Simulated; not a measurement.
## How many bands does the GW gap of GeSe (Pnma) need?

Wanted: a G0W0 gap for GeSe (Pnma) that is converged in bands and cutoff, or an estimate of the limit.

Program: an electronic-structure code. Level of theory: G0W0 on PBE, plane waves, PAW. Results are calculated unless marked as measured.

Report form: the programs' logs are mostly left out.

The database entry behind the starting cell differs from later determinations by our own check (about 0.3 % short), so it need not match the best structure at ambient conditions.

## (1) The starting structure

It takes space group Pnma (No. 62, orthorhombic). The conventional cell has a = 10.790 Å, b = 3.820 Å, c = 4.380 Å, α = 90.00°, β = 90.00°, γ = 90.00°. Ge has 3 Se at 2.54 to 2.58 Å nearest. Nearest to Se lie 3 Ge at 2.54 to 2.58 Å. Farther neighbours and most contacts between anions are not listed.

The cell and positions come from the Crystallography Open Database and are kept as given unless a step says otherwise. The default PAW set here is soft_2. Its files were made with PBE.

## (2) 190 empty bands, screening to 60 eV

G0W0 replaces the xc potential by the self-energy, built once from these orbitals. Only a window of levels is corrected, while the sums run over the empty bands that the input names.

The input, input.yaml:

```yaml
crystal:
  lattice:
    - [10.79, 0.0, 0.0]
    - [0.0, 3.82, 0.0]
    - [0.0, 0.0, 4.38]
  atoms:
    - { symbol: Ge, position: [0.121, 0.75, 0.894] }
    - { symbol: Ge, position: [0.621, 0.75, 0.606] }
    - { symbol: Ge, position: [0.379, 0.25, 0.394] }
    - { symbol: Ge, position: [0.879, 0.25, 0.106] }
    - { symbol: Se, position: [0.852, 0.75, 0.497] }
    - { symbol: Se, position: [0.352, 0.75, 0.003] }
    - { symbol: Se, position: [0.648, 0.25, 0.997] }
    - { symbol: Se, position: [0.148, 0.25, 0.503] }
kpoints:
  mp_grid: { grid: [2, 4, 4] }
hamiltonian:
  xc: pbe
scf:
  occupations: { method: fixed }
gw:
  n_empty_bands: 190
  ecut_chi: 60
  qp_bands: [v2, c2]
  qp_kpoints: band_edges
  screening: { model: contour_deformation }
```

Started as:

```console
$ dft run input.yaml --threads 3 --pin off --max-ram 64512MiB --backend cuda --events-out ev --progress --plain --runs-dir out --devices 1 --max-vram 24GiB  # rebuilt from the run's record
```

Elapsed: 12 s, on 1 × NVIDIA H100 80GB HBM3 (shared by 3 runs) with 3 threads of AMD EPYC 7R13 (Zen 3), shared host; peak memory 1.6 GiB.

This step gave:

```yaml
bands_summed: 250
rpa_eps_infinity_on_this_mesh_eigenvalues: 13.22, 14.19, 21.66
plane_waves_in_the_screening_matrix: 189
q_points_in_the_mesh: 32
g0w0_gap_on_the_mesh: 0.9748 eV
k_of_the_valence_top: 0, 0, 0
k_of_the_conduction_bottom: 0, 0, 0
starting_gap_on_the_mesh: 0.7349 eV
z_at_the_valence_top: 0.7573
z_at_the_conduction_bottom: 0.7730
least_direct_g0w0_gap_on_the_computed_points: 0.9748 eV
```

The gap on the mesh goes from 0.73 eV to 0.97 eV, a correction of +0.24 eV. Between the two edge states, bare exchange in place of the xc potential would open the gap by 4.85 eV, and correlation takes back 4.61 eV.

## (3) 538 empty bands, screening to 120 eV

Bands and screening cutoff are moved together, since each hides the error of the other.

input.yaml, as its differences from that of step 2:

```diff
@@ -21,4 +21,4 @@
 gw:
-  n_empty_bands: 190
-  ecut_chi: 60
+  n_empty_bands: 538
+  ecut_chi: 120
   qp_bands: [v2, c2]
```

Run time: 24 s. Hardware: 1 × NVIDIA H100 80GB HBM3 (shared by 3 runs) with 3 threads; peak memory 2.8 GiB.

Numbers from this step:

```
bands summed                                 : 598
RPA ε∞ on this mesh (eigenvalues)            : 13.15, 14.09, 21.59
plane waves in the screening matrix          : 535
q-points in the mesh                         : 32
G0W0 gap on the mesh                         : 1.107 eV
k of the valence top                         : 0, 0, 0
k of the conduction bottom                   : 0, 0, 0
starting gap on the mesh                     : 0.7349 eV
Z at the valence top                         : 0.7542
Z at the conduction bottom                   : 0.7721
least direct G0W0 gap on the computed points : 1.107 eV
```

Against the run with 2×4×4 mesh, 190 empty bands, screening to 60 eV, the gap moves by +0.13 eV.

## (4) 1159 empty bands, screening to 200 eV

input.yaml, as its differences from that of step 3:

```diff
@@ -21,4 +21,4 @@
 gw:
-  n_empty_bands: 538
-  ecut_chi: 120
+  n_empty_bands: 1159
+  ecut_chi: 200.0
   qp_bands: [v2, c2]
```

The job ended after 63 s (1 × NVIDIA H100 80GB HBM3 (shared by 3 runs) with 3 threads; peak memory 6.5 GiB).

This step gave:

| Item | Value |
| --- | --- |
| bands summed | 1219 |
| RPA ε∞ on this mesh (eigenvalues) | 13.16, 14.09, 21.59 |
| plane waves in the screening matrix | 1167 |
| G0W0 gap on the mesh | 1.172 eV |
| k of the valence top | 0, 0, 0 |
| k of the conduction bottom | 0, 0, 0 |
| starting gap on the mesh | 0.7349 eV |
| least direct G0W0 gap on the computed points | 1.172 eV |

Against the run with 2×4×4 mesh, 538 empty bands, screening to 120 eV, the gap moves by +0.07 eV.

## (5) Changing the frequency model: 2×4×4 mesh, 1159 empty bands, screening to 200 eV, plasmon pole

A plasmon pole stands in for the full frequency dependence of the screening; this run shows what that costs in accuracy.

input.yaml, as its differences from that of step 4:

```diff
@@ -25,2 +25,2 @@
   qp_kpoints: band_edges
-  screening: { model: contour_deformation }
+  screening: { model: godby_needs }
```

Run time: 1.9 min. Hardware: 1 × NVIDIA H100 80GB HBM3 (shared by 3 runs) with 3 threads; peak memory 7.2 GiB.

This step gave:

| Property | Result |
| --- | --- |
| bands summed | 1219 |
| plasmon-pole fit frequency | 30.27 eV |
| RPA ε∞ on this mesh (eigenvalues) | 13.16, 14.09, 21.59 |
| plane waves in the screening matrix | 1167 |
| G0W0 gap on the mesh | 1.131 eV |
| k of the valence top | 0, 0, 0 |
| k of the conduction bottom | 0, 0, 0 |
| starting gap on the mesh | 0.7349 eV |
| least direct G0W0 gap on the computed points | 1.131 eV |

Against the run with 2×4×4 mesh, 1159 empty bands, screening to 200 eV, the gap moves by −0.04 eV.

## (6) Changing the files and raising the bands: 2×4×4 mesh, 1718 empty bands, screening to 260 eV, hard PAW files

Other atomic data (hard PAW) test the pseudisation: the cutoff goes from 420 to 820 eV, with the same valence electrons. Bands and screening cutoff change too, so the step is no clean test of the files.

input.yaml, as its differences from that of step 5:

```diff
@@ -18,2 +18,3 @@
   xc: pbe
+  pseudopotentials: { kind: paw, source: dft }
 scf:
@@ -21,6 +22,6 @@
 gw:
-  n_empty_bands: 1159
-  ecut_chi: 200.0
+  n_empty_bands: 1718
+  ecut_chi: 260.0
   qp_bands: [v2, c2]
   qp_kpoints: band_edges
-  screening: { model: godby_needs }
+  screening: { model: contour_deformation }
```

Wall time 5.1 min (1 × NVIDIA H100 80GB HBM3 (shared by 3 runs) with 3 threads); peak memory 15 GiB; 10 min of CPU time.

This step gave:

- bands summed: 1778
- RPA ε∞ on this mesh (eigenvalues): 13.16, 14.10, 21.60
- plane waves in the screening matrix: 1721
- G0W0 gap on the mesh: 1.194 eV
- k of the valence top: 0, 0, 0
- k of the conduction bottom: 0, 0, 0
- starting gap on the mesh: 0.7348 eV
- least direct G0W0 gap on the computed points: 1.194 eV

Against the run with 2×4×4 mesh, 1159 empty bands, screening to 200 eV, the gap moves by +0.02 eV.

## (7) Convergence and cost

Times are wall times on 1 × NVIDIA H100 80GB HBM3 (shared by 3 runs) with 3 threads of AMD EPYC 7R13 (Zen 3), shared host, good to a factor of about two.

```
 mesh        files            frequency  bands summed  cutoff (eV)  start (eV)  G0W0 (eV)     time  host memory (GiB)
2×4×4  default PAW  contour deformation           250           60       0.735      0.975     12 s                1.6
2×4×4  default PAW  contour deformation           598          120       0.735      1.107     24 s                2.8
2×4×4  default PAW  contour deformation          1219          200       0.735      1.172     63 s                6.5
2×4×4  default PAW         plasmon pole          1219          200       0.735      1.131  1.9 min                7.2
2×4×4     hard PAW  contour deformation          1778          260       0.735      1.194  5.1 min                 15
```

The parts of the quasiparticle energy at the two band edges (eV; QP = start + Σx + Σc − Vxc):

| run | edge | start | Σx | Σc | Vxc | Z | QP |
| --- | --- | --- | --- | --- | --- | --- | --- |
| 250 bands | valence top | 8.79 | -16.49 | 1.40 | -15.09 | 0.76 | 8.79 |
| 250 bands | conduction bottom | 9.53 | -8.66 | -3.21 | -12.10 | 0.77 | 9.76 |
| 598 bands | valence top | 8.79 | -16.49 | 1.01 | -15.09 | 0.75 | 8.40 |
| 598 bands | conduction bottom | 9.53 | -8.66 | -3.47 | -12.10 | 0.77 | 9.50 |
| 1219 bands | valence top | 8.79 | -16.49 | 0.83 | -15.09 | 0.75 | 8.22 |
| 1219 bands | conduction bottom | 9.53 | -8.66 | -3.58 | -12.10 | 0.77 | 9.39 |

## (8) Summary of results

```
250 bands, 60 eV                    : 0.975 eV
598 bands, 120 eV                   : 1.107 eV
1219 bands, 200 eV                  : 1.172 eV
estimated limit in bands and cutoff : 1.24 eV
mesh and start                      : 2×4×4, PBE
```

**Reading.** A line in one over the bands through the two highest rungs gives 1.24 eV, +0.06 eV from the top rung; the pair below gives 1.20 eV, so the estimate is still climbing. The rungs stand 0.26 eV (250 bands), 0.13 eV (598 bands) and 0.06 eV (1219 bands) from it. From 250 to 1219 bands the gap moves by +0.20 eV while the time grows 5.1-fold. Σc changes by −0.57 eV at the valence top and −0.37 eV at the conduction bottom, so the levels themselves move more than the gap between them. The plasmon-pole model gives −0.04 eV against contour deformation, 10 % of the correction, and saved no time in this program. With hard PAW files and 1778 bands the gap is 1.19 eV; the line for the default PAW files gives 1.19 eV at that count, a difference of +0.002 eV that holds the line's own error too. The cheapest rung within 0.1 eV of this estimate is that with 1219 bands (63 s). Gaps are over the mesh's points; an edge off the mesh would be missed. The 2×4×4 mesh is coarse for this cell (its supercell is 15 Å along the shortest edge). The RPA ε∞ on it, from the PBE start, is 13.16, 14.09 and 21.59; such meshes misread the long-range screening, most where the gap is narrow. The many-body steps are scalar-relativistic: spin-orbit coupling is not in them.

[Paths, hosts, dates, memory and timing lines, banners, echoed tables and standing remarks are left out of the program output.]

[Logs are printed without paths, hosts, clocks, repeated set-up lines and the standing remarks that a program may print on its own settings, such as how far it seeks lower states.]

[Runs of the session that timed out or met a known fault of the program may be left out.]

[Cells called generated may have been cut or substituted from an entry of the Crystallography Open Database or the Materials Project.]

[Hosts, paths, dates, database ids (printed as entryN), source tags and the programs' standing remarks are cut or masked in the printed files.]
